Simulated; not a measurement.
# As_F (−1) in a 72-atom cell of MgF2 (P4_2/mnm)

How does the lattice of MgF2 (P4_2/mnm) respond to As_F at charge −1, and which states lie at the filling edge? The model is a cell of 72 host atoms with 1 F taken out and 1 As put in.

Method: plane-wave PAW DFT, PBEsol; relaxation and single points of a defect supercell at fixed charge in a uniform background.

## Step 1: The starting structure

The cell holds 72 atoms: 24 Mg, 47 F and 1 As. Cell: a = 9.279 Å, b = 9.279 Å, c = 9.191 Å, α = 90.0°, β = 90.0°, γ = 90.0°. It derives from MgF2 (space group P4_2/mnm). Nearest the centre at fractional (0.402, 0.598, 0.500): As28 at 0.00 Å, Mg25 at 1.99 Å, Mg62 at 2.00 Å, Mg68 at 2.00 Å, F48 at 2.58 Å, F35 at 2.82 Å, F9 at 2.82 Å, F29 at 2.82 Å. The cell carries charge −1.

The host's dielectric constants go in as inputs: (2.03, 2.03, 2.06) for the electrons alone, (5.73, 5.73, 4.84) with the ions, from a response run on this crystal (DFPT, PBEsol) at that run's own cell.

The cell's shortest repeat is 9.2 Å.

The total moment is held at 1 μB.

## Step 2: Relaxing the atoms, PBEsol

Each atom starts 0.05 Å or so off its site in a random direction: a symmetric start keeps its symmetry, and would miss off-centre moves and Jahn–Teller distortions. Forces are taken at one point at (¼, ¼, ¼). The cell holds 1 electron more than the neutral one, with a uniform background that keeps it neutral on the whole. The electron count is odd, so at least one spin is unpaired; this run locks the moment at 1 μB.

Contents of qm1_M1.relax/input.yaml:

```yaml
crystal:
  lattice:
    - [9.27873723, 0.0, 0.0]
    - [0.0, 9.27873723, 0.0]
    - [0.0, 0.0, 9.19092355]
  atoms:
    - { symbol: Mg, position: [0.25, 0.25, 0.16666667] }
    - { symbol: Mg, position: [0.0, 0.0, 0.0] }
    - { symbol: F, position: [0.34826869, 0.34826869, 0.0] }
    - { symbol: F, position: [0.40173131, 0.09826869, 0.16666667] }
    - { symbol: F, position: [0.15173131, 0.15173131, 0.0] }
    - { symbol: F, position: [0.09826869, 0.40173131, 0.16666667] }
    - { symbol: Mg, position: [0.25, 0.25, 0.5] }
    - { symbol: Mg, position: [0.0, 0.0, 0.33333333] }
    - { symbol: F, position: [0.34826869, 0.34826869, 0.33333333] }
    - { symbol: F, position: [0.40173131, 0.09826869, 0.5] }
    - { symbol: F, position: [0.15173131, 0.15173131, 0.33333333] }
    - { symbol: F, position: [0.09826869, 0.40173131, 0.5] }
    - { symbol: Mg, position: [0.25, 0.25, 0.83333333] }
    - { symbol: Mg, position: [0.0, 0.0, 0.66666667] }
    - { symbol: F, position: [0.34826869, 0.34826869, 0.66666667] }
    - { symbol: F, position: [0.40173131, 0.09826869, 0.83333333] }
    - { symbol: F, position: [0.15173131, 0.15173131, 0.66666667] }
    - { symbol: F, position: [0.09826869, 0.40173131, 0.83333333] }
    - { symbol: Mg, position: [0.25, 0.75, 0.16666667] }
    - { symbol: Mg, position: [0.0, 0.5, 0.0] }
    - { symbol: F, position: [0.34826869, 0.84826869, 0.0] }
    - { symbol: F, position: [0.40173131, 0.59826869, 0.16666667] }
    - { symbol: F, position: [0.15173131, 0.65173131, 0.0] }
    - { symbol: F, position: [0.09826869, 0.90173131, 0.16666667] }
    - { symbol: Mg, position: [0.25, 0.75, 0.5] }
    - { symbol: Mg, position: [0.0, 0.5, 0.33333333] }
    - { symbol: F, position: [0.34826869, 0.84826869, 0.33333333] }
    - { symbol: As, position: [0.40173131, 0.59826869, 0.5] }
    - { symbol: F, position: [0.15173131, 0.65173131, 0.33333333] }
    - { symbol: F, position: [0.09826869, 0.90173131, 0.5] }
    - { symbol: Mg, position: [0.25, 0.75, 0.83333333] }
    - { symbol: Mg, position: [0.0, 0.5, 0.66666667] }
    - { symbol: F, position: [0.34826869, 0.84826869, 0.66666667] }
    - { symbol: F, position: [0.40173131, 0.59826869, 0.83333333] }
    - { symbol: F, position: [0.15173131, 0.65173131, 0.66666667] }
    - { symbol: F, position: [0.09826869, 0.90173131, 0.83333333] }
    - { symbol: Mg, position: [0.75, 0.25, 0.16666667] }
    - { symbol: Mg, position: [0.5, 0.0, 0.0] }
    - { symbol: F, position: [0.84826869, 0.34826869, 0.0] }
    - { symbol: F, position: [0.90173131, 0.09826869, 0.16666667] }
    - { symbol: F, position: [0.65173131, 0.15173131, 0.0] }
    - { symbol: F, position: [0.59826869, 0.40173131, 0.16666667] }
    - { symbol: Mg, position: [0.75, 0.25, 0.5] }
    - { symbol: Mg, position: [0.5, 0.0, 0.33333333] }
    - { symbol: F, position: [0.84826869, 0.34826869, 0.33333333] }
    - { symbol: F, position: [0.90173131, 0.09826869, 0.5] }
    - { symbol: F, position: [0.65173131, 0.15173131, 0.33333333] }
    - { symbol: F, position: [0.59826869, 0.40173131, 0.5] }
    - { symbol: Mg, position: [0.75, 0.25, 0.83333333] }
    - { symbol: Mg, position: [0.5, 0.0, 0.66666667] }
    - { symbol: F, position: [0.84826869, 0.34826869, 0.66666667] }
    - { symbol: F, position: [0.90173131, 0.09826869, 0.83333333] }
    - { symbol: F, position: [0.65173131, 0.15173131, 0.66666667] }
    - { symbol: F, position: [0.59826869, 0.40173131, 0.83333333] }
    - { symbol: Mg, position: [0.75, 0.75, 0.16666667] }
    - { symbol: Mg, position: [0.5, 0.5, 0.0] }
    - { symbol: F, position: [0.84826869, 0.84826869, 0.0] }
    - { symbol: F, position: [0.90173131, 0.59826869, 0.16666667] }
    - { symbol: F, position: [0.65173131, 0.65173131, 0.0] }
    - { symbol: F, position: [0.59826869, 0.90173131, 0.16666667] }
    - { symbol: Mg, position: [0.75, 0.75, 0.5] }
    - { symbol: Mg, position: [0.5, 0.5, 0.33333333] }
    - { symbol: F, position: [0.84826869, 0.84826869, 0.33333333] }
    - { symbol: F, position: [0.90173131, 0.59826869, 0.5] }
    - { symbol: F, position: [0.65173131, 0.65173131, 0.33333333] }
    - { symbol: F, position: [0.59826869, 0.90173131, 0.5] }
    - { symbol: Mg, position: [0.75, 0.75, 0.83333333] }
    - { symbol: Mg, position: [0.5, 0.5, 0.66666667] }
    - { symbol: F, position: [0.84826869, 0.84826869, 0.66666667] }
    - { symbol: F, position: [0.90173131, 0.59826869, 0.83333333] }
    - { symbol: F, position: [0.65173131, 0.65173131, 0.66666667] }
    - { symbol: F, position: [0.59826869, 0.90173131, 0.83333333] }
  host:
    repeats: [2, 2, 3]
    atoms:
      - { symbol: Mg, position: [0.5, 0.5, 0.5] }
      - { symbol: Mg, position: [0.0, 0.0, 0.0] }
      - { symbol: F, position: [0.69653738, 0.69653738, 0.0] }
      - { symbol: F, position: [0.80346262, 0.19653738, 0.5] }
      - { symbol: F, position: [0.30346262, 0.30346262, 0.0] }
      - { symbol: F, position: [0.19653738, 0.80346262, 0.5] }
total_charge: -1
basis:
  ecutwfc: 420
  xc_grid: 2
hamiltonian:
  xc: pbesol
  pseudopotentials: { kind: paw, paw: { folder: soft_1 }, xc_functional: pbe }
kpoints:
  mp_grid: { grid: [1, 1, 1], shift: [0.25, 0.25, 0.25] }
magnetization:
  spin_polarized: true
  initial_magnetization: 1
  spin_locking: { lock_magnetization: hard }
scf:
  occupations: { method: fixed }
  max_iter: 80
output:
  forces: true
  charged_corrections:
    epsilon: [2.03, 2.03, 2.06]
    static_epsilon: [5.73, 5.73, 4.84]
    defect_position: [0.401731, 0.598269, 0.5]
relax:
  f_tol: 0.02
  max_steps: 80
  random_displacement: { amplitude: 0.05, seed: 1495 }
checkpoint:
  write: "../qm1_M1.relax.run"
  compress: false
  write_wavefunctions: true
  write_every: 100000
```

Launch:

```console
> dft run input.yaml --threads 4 --pin off --max-ram 15073MiB --backend cpu --events-out ev --progress --plain --runs-dir out
```

Numbers of over 12 decimals in the logs are rounded to 6 here.

The log of the run:

```text
[... repeated set-up lines and file paths are left out, and long positions are rounded to six places ...]
Engine: dft, aarch64-unknown-linux-gnu
Pseudopotentials: kind: paw
Pseudopotential: Mg, paw, valence charge 10, recommended cutoff 420 eV (normal), soft_1/Mg.paw
Pseudopotential: F, paw, valence charge 7, recommended cutoff 420 eV (normal), soft_1/F.paw
Pseudopotential: As, paw, valence charge 15, recommended cutoff 420 eV (normal), soft_1/As.paw
Functional definition: PBEsol
  exchange = pbesol_x
  correlation = pbesol_c
Crystal: 72 atoms, lattice volume = 791.292 Å³
Basis set: ecut = 420 eV, 15483 PW (Γ), exchange–correlation on 128×128×128 points (8 copies of the dense FFT grid, shifted against one another)
Bands: 365, of which v1, the nominal top of the filled ones, is band 293 counted from 1 (292 counted from 0)
Symmetry: 1 space group operations
k-points: 1
Non-local potential: Mg, projectors of the file, l = 0: 3, l = 1: 2, l = 2: 1
Non-local potential: F, projectors of the file, l = 0: 2, l = 1: 2, l = 2: 1
Non-local potential: As, projectors of the file, l = 0: 2, l = 1: 2, l = 2: 3, l = 3: 1
PAW form: soft (Blöchl's): semilocal exchange-correlation on the pseudo side does not see the compensation charge
PAW frozen core: Mg, regenerated for the run's functional, and the local potential with it (the file was generated under x = pbe(κ = 0.804, μ = 0.219515), c = pbe(β = 0.066725))
PAW frozen core: F, regenerated for the run's functional, and the local potential with it (the file was generated under x = pbe(κ = 0.804, μ = 0.219515), c = pbe(β = 0.066725))
PAW frozen core: As, regenerated for the run's functional, and the local potential with it (the file was generated under x = pbe(κ = 0.804, μ = 0.219515), c = pbe(β = 0.066725))
PAW one-centre angular grid: Mg, 110 points (default); XC on 64 Gauss nodes
PAW one-centre angular grid: F, 110 points (default); XC on 64 Gauss nodes
PAW one-centre angular grid: As, 590 points (default); XC on 64 Gauss nodes
Initial density: superposition of atomic densities (chi_scale 0.1, normalization cell, long waves 1 % of neutral atoms scaled as one to the charged cell's electrons (reshape's long-wave potential 1.01 eV rms, cloud 1.98 Å wide))
Starting moments: Σ|m| = 1 μB on 72 of 72 sites
Initial wavefunctions: pseudopotential atomic-orbital guess
Functional: x = pbesol(κ = 0.804, μ = 0.123457), c = pbesol(β = 0.046)
SCF iter   1: F=—  HF=-88476.727266 eV  |F-HF|=—  |Δ(HF+E_count)|=         —  Δρ=6.83e-2 (↑6.49e-2 ↓6.83e-2)  dr2=1.66e2  dr2_m=2.54e-1  M=1.000 μB ∫|m|=1.052 μB  β_m=0.30  ethr=3.10e-3  ⟨swp⟩=6.0  Hψ=2478  notcnv=0  defer=136
preconditioner: auto → Resta (q_TF=auto, 2.594 Å⁻¹)  ε∞=3.1  [insulator: Δε(μ)=0.127 eV  Ē_g=17.743 eV  n_scr=250 (ndim 8)  ℏωp=25.8 eV  f_vac=0.005  ε∞_Penn≈3.1]
spin=Collinear: Resta preconditioning applied to the charge; magnetization (m = ρ↑ − ρ↓) channel mixes plain (no charge-response kernel on spin).
SCF iter   2: F=—  HF=-88439.869853 eV  |F-HF|=—  |Δ(HF+E_count)|=    3.69e1  Δρ=3.65e-2 (↑3.52e-2 ↓3.65e-2)  dr2=6.19e1  dr2_m=4.96e-2  M=1.000 μB ∫|m|=1.041 μB  β_m=0.47  ethr=3.10e-3  ⟨swp⟩=3.5  Hψ=1343  notcnv=0  defer=137
SCF iter   3: F=—  HF=-88423.575187 eV  |F-HF|=—  |Δ(HF+E_count)|=    1.63e1  Δρ=1.45e-2 (↑1.28e-2 ↓1.45e-2)  dr2=6.26e0  dr2_m=1.15e-1  M=1.000 μB ∫|m|=1.114 μB  β_m=0.54  ethr=3.10e-3  ⟨swp⟩=3.0  Hψ=1333  notcnv=0  defer=140
SCF iter   4: F=—  HF=-88422.230164 eV  |F-HF|=—  |Δ(HF+E_count)|=    1.35e0  Δρ=5.67e-3 (↑5.67e-3 ↓5.40e-3)  dr2=9.62e-1  dr2_m=1.59e-2  M=1.000 μB ∫|m|=1.087 μB  β_m=0.59  ethr=1.07e-3  ⟨swp⟩=2.0  Hψ=1181  notcnv=0  defer=139
SCF iter   5: F=—  HF=-88422.071052 eV  |F-HF|=—  |Δ(HF+E_count)|=   1.59e-1  Δρ=2.00e-3 (↑1.86e-3 ↓2.00e-3)  dr2=1.34e-1  dr2_m=1.27e-3  M=1.000 μB ∫|m|=1.073 μB  β_m=0.68  ethr=1.64e-4  ⟨swp⟩=2.0  Hψ=1141  notcnv=0  defer=140
SCF iter   6: F=—  HF=-88422.072384 eV  |F-HF|=—  |Δ(HF+E_count)|=   1.33e-3  Δρ=5.64e-4 (↑5.64e-4 ↓5.45e-4)  dr2=9.75e-3  dr2_m=4.06e-5  M=1.000 μB ∫|m|=1.065 μB  β_m=0.82  ethr=2.29e-5  ⟨swp⟩=3.0  Hψ=1016  notcnv=0  defer=141
SCF iter   7: F=—  HF=-88422.079832 eV  |F-HF|=—  |Δ(HF+E_count)|=   7.45e-3  Δρ=2.36e-4 (↑2.36e-4 ↓2.36e-4)  dr2=1.17e-3  dr2_m=2.17e-6  M=1.000 μB ∫|m|=1.062 μB  β_m=0.81  ethr=1.67e-6  ⟨swp⟩=2.0  Hψ=1059  notcnv=0  defer=141
SCF iter   8: F=—  HF=-88422.080109 eV  |F-HF|=—  |Δ(HF+E_count)|=   2.76e-4  Δρ=1.13e-4 (↑1.12e-4 ↓1.13e-4)  dr2=2.55e-4  dr2_m=1.16e-6  M=1.000 μB ∫|m|=1.062 μB  β_m=0.77  ethr=2.01e-7  ⟨swp⟩=2.0  Hψ=1057  notcnv=0  defer=141
SCF iter   9: F=—  HF=-88422.080151 eV  |F-HF|=—  |Δ(HF+E_count)|=   4.25e-5  Δρ=2.03e-5 (↑1.81e-5 ↓2.03e-5)  dr2=9.84e-6  dr2_m=2.90e-7  M=1.000 μB ∫|m|=1.062 μB  β_m=0.82  ethr=1.71e-9  ⟨swp⟩=3.0  Hψ=2332  notcnv=0
SCF iter  10: F=-88422.080164 eV  HF=-88422.080163 eV  |F-HF|=8.45e-7  |Δ(HF+E_count)|=   1.18e-5  Δρ=7.26e-6 (↑6.35e-6 ↓7.26e-6)  dr2=1.21e-6  dr2_m=3.69e-8  M=1.000 μB ∫|m|=1.061 μB  ethr=1.68e-9  ⟨swp⟩=3.5  Hψ=1869  notcnv=0
SCF 1 converged in 10 iterations: F = -88422.080164 eV  dr2 = 1.21e-6
  greatest PAW one-centre occupation: 1.001 electrons in one spin orbital (limit 2), on the Mg atom at site 24 (counted from 0), in its partial waves of l = 1
relax step   1: F+E_penalty+E_count = -88422.08016376 eV  Δ(F+E_penalty+E_count) = +0.000e0 eV  max|allowed force component| = 6.851e0 eV/Å  Δτ_max = 0.0000 Å  (10 SCF iters, dr2 threshold 1.00e-5 eV, accepted)
[... the SCF cycles and remarks between the steps are left out from here to the last step ...]
relax step   2: F+E_penalty+E_count = -88425.93034686 eV  Δ(F+E_penalty+E_count) = -3.850e0 eV  max|allowed force component| = 2.953e0 eV/Å  Δτ_max = 0.1947 Å  (6 SCF iters, dr2 threshold 1.00e-4 eV, accepted)
relax step   3: F+E_penalty+E_count = -88428.09065607 eV  Δ(F+E_penalty+E_count) = -2.160e0 eV  max|allowed force component| = 1.592e0 eV/Å  Δτ_max = 0.2000 Å  (6 SCF iters, dr2 threshold 1.00e-4 eV, accepted)
relax step   4: F+E_penalty+E_count = -88428.61557463 eV  Δ(F+E_penalty+E_count) = -5.249e-1 eV  max|allowed force component| = 1.221e-1 eV/Å  Δτ_max = 0.2000 Å  (6 SCF iters, dr2 threshold 1.00e-4 eV, accepted)
relax step   5: F+E_penalty+E_count = -88428.63555998 eV  Δ(F+E_penalty+E_count) = -1.999e-2 eV  max|allowed force component| = 1.329e-1 eV/Å  Δτ_max = 0.1938 Å  (9 SCF iters, dr2 threshold 9.31e-7 eV, accepted)
relax step   6: F+E_penalty+E_count = -88428.64629682 eV  Δ(F+E_penalty+E_count) = -1.074e-2 eV  max|allowed force component| = 1.296e-1 eV/Å  Δτ_max = 0.0484 Å  (7 SCF iters, dr2 threshold 1.10e-6 eV, accepted)
relax step   7: F+E_penalty+E_count = -88428.65079818 eV  Δ(F+E_penalty+E_count) = -4.501e-3 eV  max|allowed force component| = 1.126e-2 eV/Å  Δτ_max = 0.0236 Å  (5 SCF iters, dr2 threshold 1.60e-5 eV, accepted)
iter 1 solved again at ethr=3.84e-10 eV; its pass at ethr=3.10e-3 eV (dr2=2.25e-6 eV) is discarded
SCF iter   1: F=—  HF=-88428.650799 eV  |F-HF|=—  |Δ(HF+E_count)|=         —  Δρ=1.06e-5 (↑1.05e-5 ↓1.06e-5)  dr2=2.25e-6  dr2_m=1.28e-8  M=1.000 μB ∫|m|=1.067 μB  β_m=0.30  ethr=3.84e-10  ⟨swp⟩=1.0  Hψ=1786  notcnv=0  defer=136
SCF iter   2: F=—  HF=-88428.650799 eV  |F-HF|=—  |Δ(HF+E_count)|=   2.50e-7  Δρ=6.44e-6 (↑6.32e-6 ↓6.44e-6)  dr2=9.52e-7  dr2_m=6.90e-9  M=1.000 μB ∫|m|=1.067 μB  β_m=0.53  ethr=3.84e-10  ⟨swp⟩=2.0  Hψ=987  notcnv=0  defer=136
SCF iter   3: F=—  HF=-88428.650799 eV  |F-HF|=—  |Δ(HF+E_count)|=   4.29e-8  Δρ=1.87e-6 (↑1.75e-6 ↓1.87e-6)  dr2=1.16e-7  dr2_m=1.62e-9  M=1.000 μB ∫|m|=1.067 μB  β_m=0.61  ethr=1.63e-10  ⟨swp⟩=2.0  Hψ=993  notcnv=0  defer=136
SCF iter   4: F=-88428.650799 eV  HF=-88428.650799 eV  |F-HF|=1.08e-9  |Δ(HF+E_count)|=   5.59e-8  Δρ=8.94e-7 (↑8.94e-7 ↓8.47e-7)  dr2=1.35e-8  dr2_m=3.14e-10  M=1.000 μB ∫|m|=1.067 μB  ethr=1.71e-11  ⟨swp⟩=4.0  Hψ=2301  notcnv=0
SCF 8 converged in 4 iterations: F = -88428.650799 eV  dr2 = 1.35e-8
relax step   8: F+E_penalty+E_count = -88428.65079904 eV  Δ(F+E_penalty+E_count) = -8.602e-7 eV  max|allowed force component| = 1.165e-2 eV/Å  Δτ_max = 0.0000 Å  (4 SCF iters, accepted)
NSCF: frozen V_eff on 1 k-points
the band table was solved once a step of the walk had ended and its energy, with any forces and stress, was formed, with the checks that follow a solve (3049 applications of the Hamiltonian). They found nothing against the state; [...]
SCF converged after 4 iterations
Magnetization: 1.0000 μB (293.0000 up, 292.0000 down)
Absolute magnetization: 1.0669 μB (∫|ρ↑−ρ↓|, with the PAW one-centre terms)
Spin contamination: 0.0026 ħ² per cell (⟨S²⟩ above its minimum at these occupations)
Per-site moments (μB) at R_I (Å): [(8.64857162946909e-5, 0.797040), (-9.207260189421746e-7, 0.800660), (6.488720708113917e-5, 0.823986), [... 69 left out ...]
Free energy (F): -88428.650799 eV
Harris-Foulkes:  -88428.650799 eV  (|F-HF|=1.08e-9)
Internal energy: -88428.650799 eV  (E = F + TS)
E sigma→0 (E₀):  -88428.650799 eV
Fermi energy:    7.310675 (↑ 7.073103, ↓ 7.310675) eV
--- Per-component energies (eV) ---
  E_band       = -9971.045060
  E_kinetic    = 11174.891887
  E_local      = -67263.932018  (includes V_loc(G=0)·N_el)
  E_nonlocal   = 8412.538145
  E_hartree    = 23905.026505
  E_xc         = -4315.572093
  E_vxc        = -5558.114618  (∫ρ·V_xc dr)
  E_paw        = -18245.809799  (= ΣΔE_a)
  E_vpaw       = -4546.512113  (= ΣTr[D̂ρ^β])
  E_aug_tail   = 0.029101  (compensation charges beyond the density's cutoff)
  E_ewald      = -42100.196457
  E_core_change = 4.373931  (= ΣΔE_core)
  E_smearing   = -0.000000  (= −TS)
  E_closure    = 0.000000  (closes the sum)
  E_deformation_potential = -13.130461  (in the stress; not in F)
  Σ components = -88428.650799   (vs F -88428.650799, Δ=0.00e0)
--- Forces (eV/Å), atoms counted from 1 ---
  atom   1  Mg     0.00256100     0.00278371     0.00062563
  atom   2  Mg     0.00074379     0.00033709    -0.00031146
  [... 12 atoms left out ...]
  atom  15  F     -0.00440947     0.00051597     0.00169576
  [... 9 atoms left out ...]
  atom  25  Mg     0.01165139     0.00666673     0.00118257
  [... 2 atoms left out ...]
  atom  28  As     0.00314454    -0.00172810    -0.00072344
  atom  29  F     -0.00211588    -0.00404377     0.00339485
  [... 3 atoms left out ...]
  atom  33  F     -0.00094300     0.00525951     0.00283651
  [... 1 atom left out ...]
  atom  35  F     -0.00307443    -0.00467317    -0.00334196
  [... 12 atoms left out ...]
  atom  48  F      0.00928822     0.00417192    -0.00054968
  [... 13 atoms left out ...]
  atom  62  Mg    -0.01060397    -0.00617653     0.00541548
  [... 5 atoms left out ...]
  atom  68  Mg    -0.00749380    -0.00483357    -0.00442065
  [... 2 atoms left out ...]
  atom  71  F     -0.00577256    -0.00177484    -0.00407242
  [... 1 atom left out ...]
  max |Σ_I F_I| component: 1.79e-5 eV/Å
--- Charged-cell corrections in eV (Makov–Payne, q = -1.000 e, ε = [5.730, 5.730, 4.840]) ---
  F (periodic)     = -88428.650799  (uncorrected; the corrections below are reported, never added to it)
  E_corr1          = +0.406973  (monopole, q²α_M/2ε̄L, of the cell on which ε is isotropic)
  F Makov-Payne    = -88428.243826  (F + E_corr1; no measured alignment; for a localised charge, not one spread in a band: unchecked)
  no potential alignment in this run, which stands beside a crystal: run the host's input off dft write-host-input, and read the two finished runs by dft place-levels (neither reads a slab, a wire or a sheet, whose cell leaves a vacuum)
--- Band table (eV) ---
  k-point 0 ↑: bands = ["-68.2307", "-68.1721", "-68.1491", "-68.1482", [... 357 left out ...] "18.0196", "18.0579", "18.0834", "18.1493"]
  k-point 0 ↓: bands = ["-68.2283", "-68.1720", "-68.1491", "-68.1482", [... 357 left out ...] "18.0408", "18.0735", "18.1000", "18.1648"]
--- Relaxed structure (8 steps of the walk, 8 accepted, 0 SCFs on fresh bases) ---
  F+E_penalty+E_count = -88428.65079904 eV   max|allowed force component| = 1.165e-2 eV/Å
  atoms:
    - { symbol: Mg, position: [0.251864, 0.245769, 0.164265] }
    - { symbol: Mg, position: [0.002148, -0.000638, -0.000394] }
    [... 12 atoms left out ...]
    - { symbol: F, position: [0.372060, 0.317752, 0.679139] }
    [... 9 atoms left out ...]
    - { symbol: Mg, position: [0.219005, 0.786318, 0.499888] }
    [... 2 atoms left out ...]
    - { symbol: As, position: [0.356555, 0.580065, 0.499042] }
    - { symbol: F, position: [0.110512, 0.684837, 0.320283] }
    [... 3 atoms left out ...]
    - { symbol: F, position: [0.333055, 0.869406, 0.671054] }
    [... 1 atom left out ...]
    - { symbol: F, position: [0.111099, 0.684299, 0.678990] }
    [... 12 atoms left out ...]
    - { symbol: F, position: [0.620960, 0.397913, 0.499627] }
    [... 13 atoms left out ...]
    - { symbol: Mg, position: [0.517170, 0.483188, 0.321825] }
    [... 5 atoms left out ...]
    - { symbol: Mg, position: [0.516980, 0.484011, 0.677074] }
    [... 2 atoms left out ...]
    - { symbol: F, position: [0.660924, 0.646813, 0.670973] }
    [... 1 atom left out ...]
```

Elapsed: 4.2 min, on 4 threads of Arm Neoverse V1, shared host; peak memory 3.2 GiB; 16 min of CPU time.

Step by step:

```csv
step,energy less that of the first step (eV),largest force component (eV/Å)
1,0.0000,6.8512
2,-3.8502,2.9526
3,-6.0105,1.5916
4,-6.5354,0.1221
5,-6.5554,0.1329
6,-6.5661,0.1296
7,-6.5706,0.0113
8,-6.5706,0.0117
```

The atoms that moved most (Å, from the sites as typed, ahead of the random displacement, the mean shift of all atoms taken out):

```csv
atom,dx,dy,dz,length
F29,-0.382,0.304,-0.116,0.502
F35,-0.376,0.299,0.117,0.495
As28,-0.418,-0.172,-0.005,0.452
Mg25,-0.287,0.334,0.003,0.440
F9,0.227,-0.294,-0.121,0.390
F15,0.222,-0.286,0.118,0.381
F30,-0.139,0.241,0.001,0.278
Mg62,0.160,-0.159,-0.102,0.248
```

The largest force component ends at 0.0117 eV/Å, within the tolerance of 0.02 eV/Å. The energy fell by 6.57 eV, counted from the randomly displaced start.

Neighbours of As28 at the end:

```csv
atom,distance (Å)
Mg25,2.300
Mg62,2.384
Mg68,2.385
F12,2.938
F15,2.947
F9,2.949
F29,2.976
F35,2.976
F48,2.979
```

(Part 1 of 2 ends here.)

[Logs are printed without paths, hosts, clocks, repeated set-up lines and the standing remarks that a program may print on its own settings, such as how far it seeks lower states.]

[Hosts, paths, dates, database ids (printed as entryN), source tags and the programs' standing remarks are cut or masked in the printed files.]

[A defect's name tells the site on which it was built; relaxed atoms can leave that site.]

[For some hosts the program warned that the k-mesh of the response run may be too coarse for force constants and the static dielectric constant; such warnings are not shown here.]
